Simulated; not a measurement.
**Bands by layer and vacuum level of monolayer T-SnSe2, strain +3 %**

Wanted: the bands by layer, the work function or ionisation potential, and valence spectra of monolayer T-SnSe2, strain +3 %. Spin–orbit coupling is left out of the bands unless a step names it.

Calculated with an electronic-structure code; DFT, PBEsol, plane-wave PAW, scalar-relativistic; PAW set soft_1.

### Step 1. The structure

It takes space group P-3m1 (No. 164, trigonal). Conventional cell: a = 3.811 Å, b = 3.811 Å, c = 6.136 Å, α = 90.00°, β = 90.00°, γ = 120.00°. Sn has 6 Se at 2.68 Å nearest. Se has 3 Sn at 2.68 Å nearest. Farther neighbours and most contacts between anions are not listed.

### Step 2. The crystal that the slab is cut from

The crystal itself, as given and without relaxation, is the reference for what the surface changes.

input.yaml

```yaml
crystal:
  lattice:
    - [3.811, 0.0, 0.0]
    - [-1.9055, 3.3004228138, 0.0]
    - [0.0, 0.0, 6.136]
  atoms:
    - { symbol: Sn, position: [0.0, 0.0, 0.0] }
    - { symbol: Se, position: [0.6666666667, 0.3333333333, 0.751] }
    - { symbol: Se, position: [0.3333333333, 0.6666666667, 0.249] }
kpoints:
  mp_grid: { grid: [12, 12, 6] }
scf:
  occupations: { method: fermi_dirac, width: 0.02 }
  n_extra_bands: 12
hamiltonian:
  xc: pbesol
  pseudopotentials: { kind: paw, paw: { folder: soft_1 }, xc_functional: pbe }
output:
  forces: true
  stress: true
  dos:
    projected: true
    de: 0.05
    e_range: [-30, 12]
    nscf_kmesh: { grid: [12, 12, 8] }
```

The run is started by

```console
dft run input.yaml --threads 4 --pin off --max-ram 11264MiB --backend cpu --events-out ev --progress --plain --runs-dir out
```

Numbers of over 12 decimals in the logs are rounded to 6 here.

Output:

```text
scf.n_extra_bands = 12 over 23 filled bands (N_el = 46.0): the run solves 35 bands
Engine: dft, x86_64-unknown-linux-gnu
Pseudopotentials: kind: paw
Pseudopotential: Sn, paw, valence charge 14, recommended cutoff 420 eV (normal), soft_1/Sn.paw
Pseudopotential: Se, paw, valence charge 16, recommended cutoff 420 eV (normal), soft_1/Se.paw
Functional definition: PBEsol
  exchange = pbesol_x
  correlation = pbesol_c
Crystal: 3 atoms, lattice volume = 77.178 Å³
Basis set: ecut = 420 eV, 1485 PW (Γ), exchange–correlation on 54×54×90 points (8 copies of the dense FFT grid, shifted against one another)
Bands: 35, of which v1, the nominal top of the filled ones, is band 23 counted from 1 (22 counted from 0)
Symmetry: 12 space group operations
Space group: P-3m1 (ITA 164), of the structure as read, at distance tolerance 4.3e-5 Å
k-points: 100 of 864
Non-local potential: Sn, projectors of the file, l = 0: 2, l = 1: 2, l = 2: 2, l = 3: 1
Non-local potential: Se, projectors of the file, l = 0: 2, l = 1: 2, l = 2: 3, l = 3: 1
PAW form: soft (Blöchl's): semilocal exchange-correlation on the pseudo side does not see the compensation charge
PAW frozen core: Sn, regenerated for the run's functional, and the local potential with it (the file was generated under x = pbe(κ = 0.804, μ = 0.219515), c = pbe(β = 0.066725))
PAW frozen core: Se, regenerated for the run's functional, and the local potential with it (the file was generated under x = pbe(κ = 0.804, μ = 0.219515), c = pbe(β = 0.066725))
PAW one-centre angular grid: Sn, 590 points (default); XC on 64 Gauss nodes
PAW one-centre angular grid: Se, 590 points (default); XC on 64 Gauss nodes
Initial density: superposition of atomic densities (chi_scale 0.1, normalization cell, long waves kept (reshape's long-wave potential 0.09 eV rms))
Initial wavefunctions: pseudopotential atomic-orbital guess
Functional: x = pbesol(κ = 0.804, μ = 0.123457), c = pbesol(β = 0.046)
SCF iter   1: F=—  HF=-16799.677174 eV  |F-HF|=—  |Δ(HF+E_count)|=         —  Δρ=3.22e-2  dr2=1.50e0  ethr=3.10e-3  ⟨swp⟩=6.4  Hψ=16241  notcnv=0  defer=160
preconditioner: auto → Resta (q_TF=auto, 2.503 Å⁻¹)  ε∞=2.5  [insulator: Δε(μ)=0.549 eV  Ē_g=13.803 eV  σ=0.020 eV  W_gap=1.00  n_scr=22 (ndim 8)  ℏωp=16.9 eV  f_vac=0.045  D(μ)=0.00/eV (n_scr^D=0)  ε∞_Penn≈2.5]
SCF iter   2: F=—  HF=-16799.307686 eV  |F-HF|=—  |Δ(HF+E_count)|=   3.69e-1  Δρ=1.51e-2  dr2=1.22e-1  ethr=3.10e-3  ⟨swp⟩=2.3  Hψ=4906  notcnv=0  defer=641
SCF iter   3: F=—  HF=-16799.275911 eV  |F-HF|=—  |Δ(HF+E_count)|=   3.18e-2  Δρ=6.17e-3  dr2=1.98e-2  ethr=2.66e-4  ⟨swp⟩=2.1  Hψ=3563  notcnv=0  defer=641
SCF iter   4: F=—  HF=-16799.272686 eV  |F-HF|=—  |Δ(HF+E_count)|=   3.23e-3  Δρ=7.29e-4  dr2=5.15e-4  ethr=4.30e-5  ⟨swp⟩=3.0  Hψ=5720  notcnv=0  defer=641
SCF iter   5: F=—  HF=-16799.272643 eV  |F-HF|=—  |Δ(HF+E_count)|=   4.31e-5  Δρ=3.72e-4  dr2=8.05e-5  ethr=1.12e-6  ⟨swp⟩=2.0  Hψ=5159  notcnv=0  defer=641
SCF iter   6: F=—  HF=-16799.272743 eV  |F-HF|=—  |Δ(HF+E_count)|=   9.98e-5  Δρ=6.78e-5  dr2=4.37e-6  ethr=1.75e-7  ⟨swp⟩=2.4  Hψ=4815  notcnv=0  defer=641
SCF iter   7: F=—  HF=-16799.272748 eV  |F-HF|=—  |Δ(HF+E_count)|=   4.78e-6  Δρ=2.08e-5  dr2=3.11e-7  ethr=9.51e-9  ⟨swp⟩=2.1  Hψ=4620  notcnv=0  defer=641
SCF iter   8: F=-16799.272748 eV  HF=-16799.272748 eV  |F-HF|=2.79e-8  |Δ(HF+E_count)|=   8.96e-7  Δρ=3.45e-6  dr2=1.32e-8  ethr=2.17e-10  ⟨swp⟩=11.9  Hψ=20122  notcnv=0
SCF 1 converged in 8 iterations: F = -16799.272748 eV  dr2 = 1.32e-8
  greatest PAW one-centre occupation: 1.000 electrons in one spin orbital (limit 2), on the Se atom at site 2 (counted from 0), in its partial waves of l = 2
NSCF: frozen V_eff on 131 k-points
SCF converged after 8 iterations
Free energy (F): -16799.272748 eV
Harris-Foulkes:  -16799.272748 eV  (|F-HF|=2.79e-8)
Internal energy: -16799.272748 eV  (E = F + TS)
E sigma→0 (E₀):  -16799.272748 eV
Fermi energy:    8.118825 eV
--- Per-component energies (eV) ---
  E_band       = -875.071687
  E_kinetic    = 391.947821
  E_local      = -6718.629230  (includes V_loc(G=0)·N_el)
  E_nonlocal   = -558.358387
  E_hartree    = 3488.284636
  E_xc         = -293.909263
  E_vxc        = -261.299322  (∫ρ·V_xc dr)
  E_paw        = -8470.714967  (= ΣΔE_a)
  E_vpaw       = -705.297763  (= ΣTr[D̂ρ^β])
  E_aug_tail   = -0.000479  (compensation charges beyond the density's cutoff)
  E_ewald      = -4640.194622
  E_core_change = 2.301743  (= ΣΔE_core)
  E_smearing   = -0.000000  (= −TS)
  E_closure    = -0.000000  (closes the sum)
  Σ components = -16799.272748   (vs F -16799.272748, Δ=0.00e0)
--- Forces (eV/Å), atoms counted from 1 ---
  atom   1  Sn     0.00000000     0.00000000     0.00000000
  atom   2  Se    -0.00000000    -0.00000000    -0.60112413
  atom   3  Se     0.00000000     0.00000000     0.60112413
  max |Σ_I F_I| component: 1.11e-16 eV/Å
--- Stress (GPa, compression-positive) ---
        1.863027       0.000000      -0.000000
       -0.000000       1.863027       0.000000
       -0.000000       0.000000       3.746673
  P = ⅓ Tr σ = 2.4909 GPa (24.909 kbar)
--- Band table (eV; the first three rows and the last of 100) ---
  k-point 0: bands = [... 19 lower, 7.0537, 7.3656, 7.3656, 7.7516, 8.7563, 10.5977, 12.3442, 12.3442, ... 8 higher]
  k-point 1: bands = [... 19 lower, 7.0247, 7.0576, 7.4103, 7.4103, 9.3056, 10.6038, 12.2730, 12.2730, ... 8 higher]
  k-point 2: bands = [... 19 lower, 6.9812, 6.9812, 7.4861, 7.4861, 9.9044, 10.5964, 12.1368, 12.1368, ... 8 higher]
  k-point 99: bands = [... 19 lower, 3.5010, 4.0003, 7.3829, 7.3829, 10.2725, 12.4155, 12.4155, 13.9310, ... 8 higher]
```

Elapsed: 5.3 s, on 4 threads of AMD EPYC 7B13 (Zen 3), shared host; peak memory 0.57 GiB; 20 s of CPU time.

This step gave:

```yaml
free_energy: -16799.2727 eV
fermi_energy: 8.119 eV
symmetry_operations: 12
pressure: 2.491 GPa
gap_on_the_k_mesh: 0.6475 eV
zero_of_energy: valence-band maximum
share_of_occupied_states_in_no_projected_shell: 0.0047 of the occupied states in the window
```

The spectra weight each projected shell by its atomic cross section (Dirac–Hartree–Slater) and angular factor, for linear light with the analyser at 0° from the polarisation. Broadening, on top of any smearing of the DOS itself: a Gaussian of 0.45 eV and a Lorentzian of 0.05 eV plus 0.08 times the binding energy (full widths), Fermi edge at 77 K. Curves are cut 10 eV under the photon energy, above any shell that the free atom's threshold puts out of reach, or at the lower edge of the window: 10.8 eV at 21.2 eV, 22.8 eV at 40.8 eV, 22.8 eV at 1486.7 eV and 22.8 eV at 8047.8 eV. Dipole terms alone, which is rough above 3 keV; no background, satellites or final-state effects.

Share of each shell in the spectrum's area (%), by photon energy:

| shell | 21.2 eV | 40.8 eV | 1486.7 eV | 8047.8 eV |
| --- | --- | --- | --- | --- |
| Sn 5s | 0.0 | 1.0 | 2.0 | 9.8 |
| Sn 5p | 5.5 | 2.1 | 1.8 | 4.3 |
| Sn 4d | 0.0 | 74.6 | 71.8 | 31.8 |
| Se 4s | 0.0 | 4.7 | 10.3 | 39.3 |
| Se 4p | 94.5 | 17.6 | 14.0 | 14.8 |

### Step 3. Relaxation

System of this step: SnSe2. The cell holds 3 atoms: 2 Se and 1 Sn. Cell: a = 3.925 Å, b = 3.925 Å, c = 18.056 Å, α = 90.0°, β = 90.0°, γ = 120.0°. It derives from SnSe2. How the cell was made: sheets cut from a layered crystal; 1 sheet; biaxial strain (%): 3. Regions: L1, 1 atom (1 Se); L2, 1 atom (1 Sn); L3, 1 atom (1 Se). Vacuum lies along c.

Levels and vacuum steps follow bond lengths, so the atoms are relaxed first. A dispersion term is on.

input.yaml

```yaml
crystal:
  lattice:
    - [3.92533, 0.0, 0.0]
    - [-1.962665, 3.3994354984, 0.0]
    - [0.0, 0.0, 18.055728]
  atoms:
    - { symbol: Se, position: [0.333333333, 0.666666667, 0.584619352] }
    - { symbol: Sn, position: [0.0, 0.0, 0.5] }
    - { symbol: Se, position: [0.666666667, 0.333333333, 0.415380648] }
kpoints:
  mp_grid: { grid: [6, 6, 1] }
scf:
  occupations: { method: fermi_dirac, width: 0.02 }
  n_extra_bands: 8
hamiltonian:
  xc: pbesol
  pseudopotentials: { kind: paw, paw: { folder: soft_1 }, xc_functional: pbe }
  dispersion: d3bj
output:
  forces: true
  write_potential: true
  volumetric_format: []
relax:
  f_tol: 0.03
  max_steps: 45
```

Output:

```text
[...]
Crystal: 3 atoms, lattice volume = 240.934 Å³
Basis set: ecut = 420 eV, 4741 PW (Γ), exchange–correlation on 54×54×250 points (8 copies of the dense FFT grid, shifted against one another)
Bands: 31, of which v1, the nominal top of the filled ones, is band 23 counted from 1 (22 counted from 0)
Symmetry: 12 space group operations
[...]
k-points: 7 of 36
[...]
iter 1 solved again at ethr=2.21e-3 eV; its pass at ethr=3.10e-3 eV (dr2=1.02e0 eV) is discarded
[...]
SCF iter   6: F=-16799.765063 eV  HF=-16799.765062 eV  |F-HF|=7.39e-7  |Δ(HF+E_count)|=   1.43e-5  Δρ=4.80e-5  dr2=3.85e-6  ethr=4.89e-8  ⟨swp⟩=12.1  Hψ=1924  notcnv=0
SCF 1 converged in 6 iterations: F = -16799.765063 eV  dr2 = 3.85e-6
[...]
relax step   1: F+E_penalty+E_count = -16799.76506302 eV  Δ(F+E_penalty+E_count) = +0.000e0 eV  max|allowed force component| = 9.953e-2 eV/Å  Δτ_max = 0.0000 Å  (6 SCF iters, dr2 threshold 2.25e-5 eV, accepted)
[...]
SCF iter   6: F=-16799.761474 eV  HF=-16799.761474 eV  |F-HF|=1.81e-8  |Δ(HF+E_count)|=   7.74e-8  Δρ=2.06e-6  dr2=1.43e-8  ethr=2.17e-10  ⟨swp⟩=8.1  Hψ=1306  notcnv=0
SCF 2 converged in 6 iterations: F = -16799.761474 eV  dr2 = 1.43e-8
relax step   2: F+E_penalty+E_count = -16799.76147423 eV  Δ(F+E_penalty+E_count) = +3.589e-3 eV  max|allowed force component| = 2.009e-1 eV/Å  Δτ_max = 0.0348 Å  (6 SCF iters, rejected (line search))
SCF iter   1: F=—  HF=-16799.766500 eV  |F-HF|=—  |Δ(HF+E_count)|=         —  Δρ=6.13e-4  dr2=8.38e-4  ethr=1.82e-5  ⟨swp⟩=5.1  Hψ=488  notcnv=0  defer=26
[...]
SCF iter   5: F=-16799.766195 eV  HF=-16799.766195 eV  |F-HF|=1.41e-8  |Δ(HF+E_count)|=   3.54e-8  Δρ=1.75e-6  dr2=1.27e-8  ethr=2.17e-10  ⟨swp⟩=10.1  Hψ=1481  notcnv=0
SCF 3 converged in 5 iterations: F = -16799.766195 eV  dr2 = 1.27e-8
relax step   3: F+E_penalty+E_count = -16799.76619485 eV  Δ(F+E_penalty+E_count) = -1.132e-3 eV  max|allowed force component| = 2.416e-3 eV/Å  Δτ_max = 0.0117 Å  (5 SCF iters, accepted)
NSCF: frozen V_eff on 7 k-points
the band table was solved once a step of the walk had ended and its energy, with any forces and stress, was formed, with the checks that follow a solve (1424 applications of the Hamiltonian). They found nothing against the state; the energy, forces and stress were not computed again (output.eigenvalues in the input reference)
WARN: The input density's exchange-correlation potential varies sharply where the density is thin. Do not read a vacuum level from v_tot or v_xc, or from such a field of the output density. On a cell that repeats whose density bears no net charge and no dipole along the vacuum's axis use v_es (v_loc + v_h of the components); under efield.dipole_correction with no amplitude use v_es + v_field, which holds any external [...]
SCF converged after 5 iterations
Free energy (F): -16799.766195 eV
[...]
Internal energy: -16799.766195 eV  (E = F + TS)
E sigma→0 (E₀):  -16799.766195 eV
Fermi energy:    -1.397309 eV
[...]
--- Forces (eV/Å), atoms counted from 1 ---
  atom   1  Se     0.00000000     0.00000000    -0.00241640
  atom   2  Sn    -0.00000000    -0.00000000     0.00000000
  atom   3  Se     0.00000000    -0.00000000     0.00241640
  max |Σ_I F_I| component: 2.31e-18 eV/Å
--- Band table (eV; the first three rows and the last of 7) ---
  k-point 0: bands = [... 19 lower, -2.3739, -2.3739, -1.9744, -1.9744, -0.4427, 0.9869, 2.6365, 2.6365, ... 4 higher]
  k-point 1: bands = [... 19 lower, -3.0355, -2.9518, -2.4222, -1.8413, 0.2790, 1.8582, 2.9774, 3.2022, ... 4 higher]
  k-point 2: bands = [... 19 lower, -3.7857, -3.7787, -2.2663, -1.9835, -0.4934, 2.3088, 3.8207, 3.9154, ... 4 higher]
  k-point 6: bands = [... 19 lower, -5.2734, -4.8368, -2.3923, -2.3923, 0.1902, 3.7439, 3.7439, 4.7810, ... 4 higher]
--- Relaxed structure (3 steps of the walk, 2 accepted, 0 SCFs on fresh bases) ---
  F+E_penalty+E_count = -16799.76619485 eV   max|allowed force component| = 2.416e-3 eV/Å
  atoms:
    - { symbol: Se, position: [0.333333, 0.666667, 0.585266] }
    - { symbol: Sn, position: [0, 0, 0.5] }
    - { symbol: Se, position: [0.666667, 0.333333, 0.414734] }
```

Wall time 2.2 s (4 threads); peak memory 0.6 GiB.

Step by step:

| step | energy less that of the first step (eV) | largest force component (eV/Å) |
| --- | --- | --- |
| 1 | 0.0000 | 0.0995 |
| 2 | 0.0036 | 0.2009 |
| 3 | -0.0011 | 0.0024 |

Relaxation step 2 was tried and not accepted.

Forces are held to the 12 operations that the run works with; a distortion that breaks them can't arise in this run.

The atoms that moved most (Å):

| atom | dx | dy | dz | length |
| --- | --- | --- | --- | --- |
| Se1 | 0.000 | 0.000 | 0.012 | 0.012 |
| Se3 | 0.000 | 0.000 | -0.012 | 0.012 |

Final coordinates:

```xyz
3
Lattice="3.9253 0.0000 0.0000 -1.9627 3.3994 0.0000 0.0000 0.0000 18.0557" Properties=species:S:1:pos:R:3
Se    0.0000    2.2663   10.5674
Sn    0.0000    0.0000    9.0279
Se    1.9627    1.1331    7.4883
```

This step gave:

- free energy: -16799.7662 eV
- Fermi energy: -1.397 eV
- gap on the k-mesh: 0.8742 eV
- ionisation potential, upper face: 6.265 eV
- upper vacuum level less the lowest empty level (Kohn–Sham affinity): 5.391 eV
- ionisation potential, lower face: 6.265 eV

The relaxation ends 0.4 meV an atom lower, with a largest force component of 0.0024 eV/Å.

(Continued in part 2 of 3.)

[Logs are printed without paths, hosts, clocks, repeated set-up lines and the standing remarks that a program may print on its own settings, such as how far it seeks lower states.]

[Hosts, paths, dates, database ids (printed as entryN), source tags and the programs' standing remarks are cut or masked in the printed files.]

[Maps of the electrostatic potential energy from the program leave out the sawtooth potential of an applied field or a dipole correction, so their vacuum need not be flat; work functions include it.]
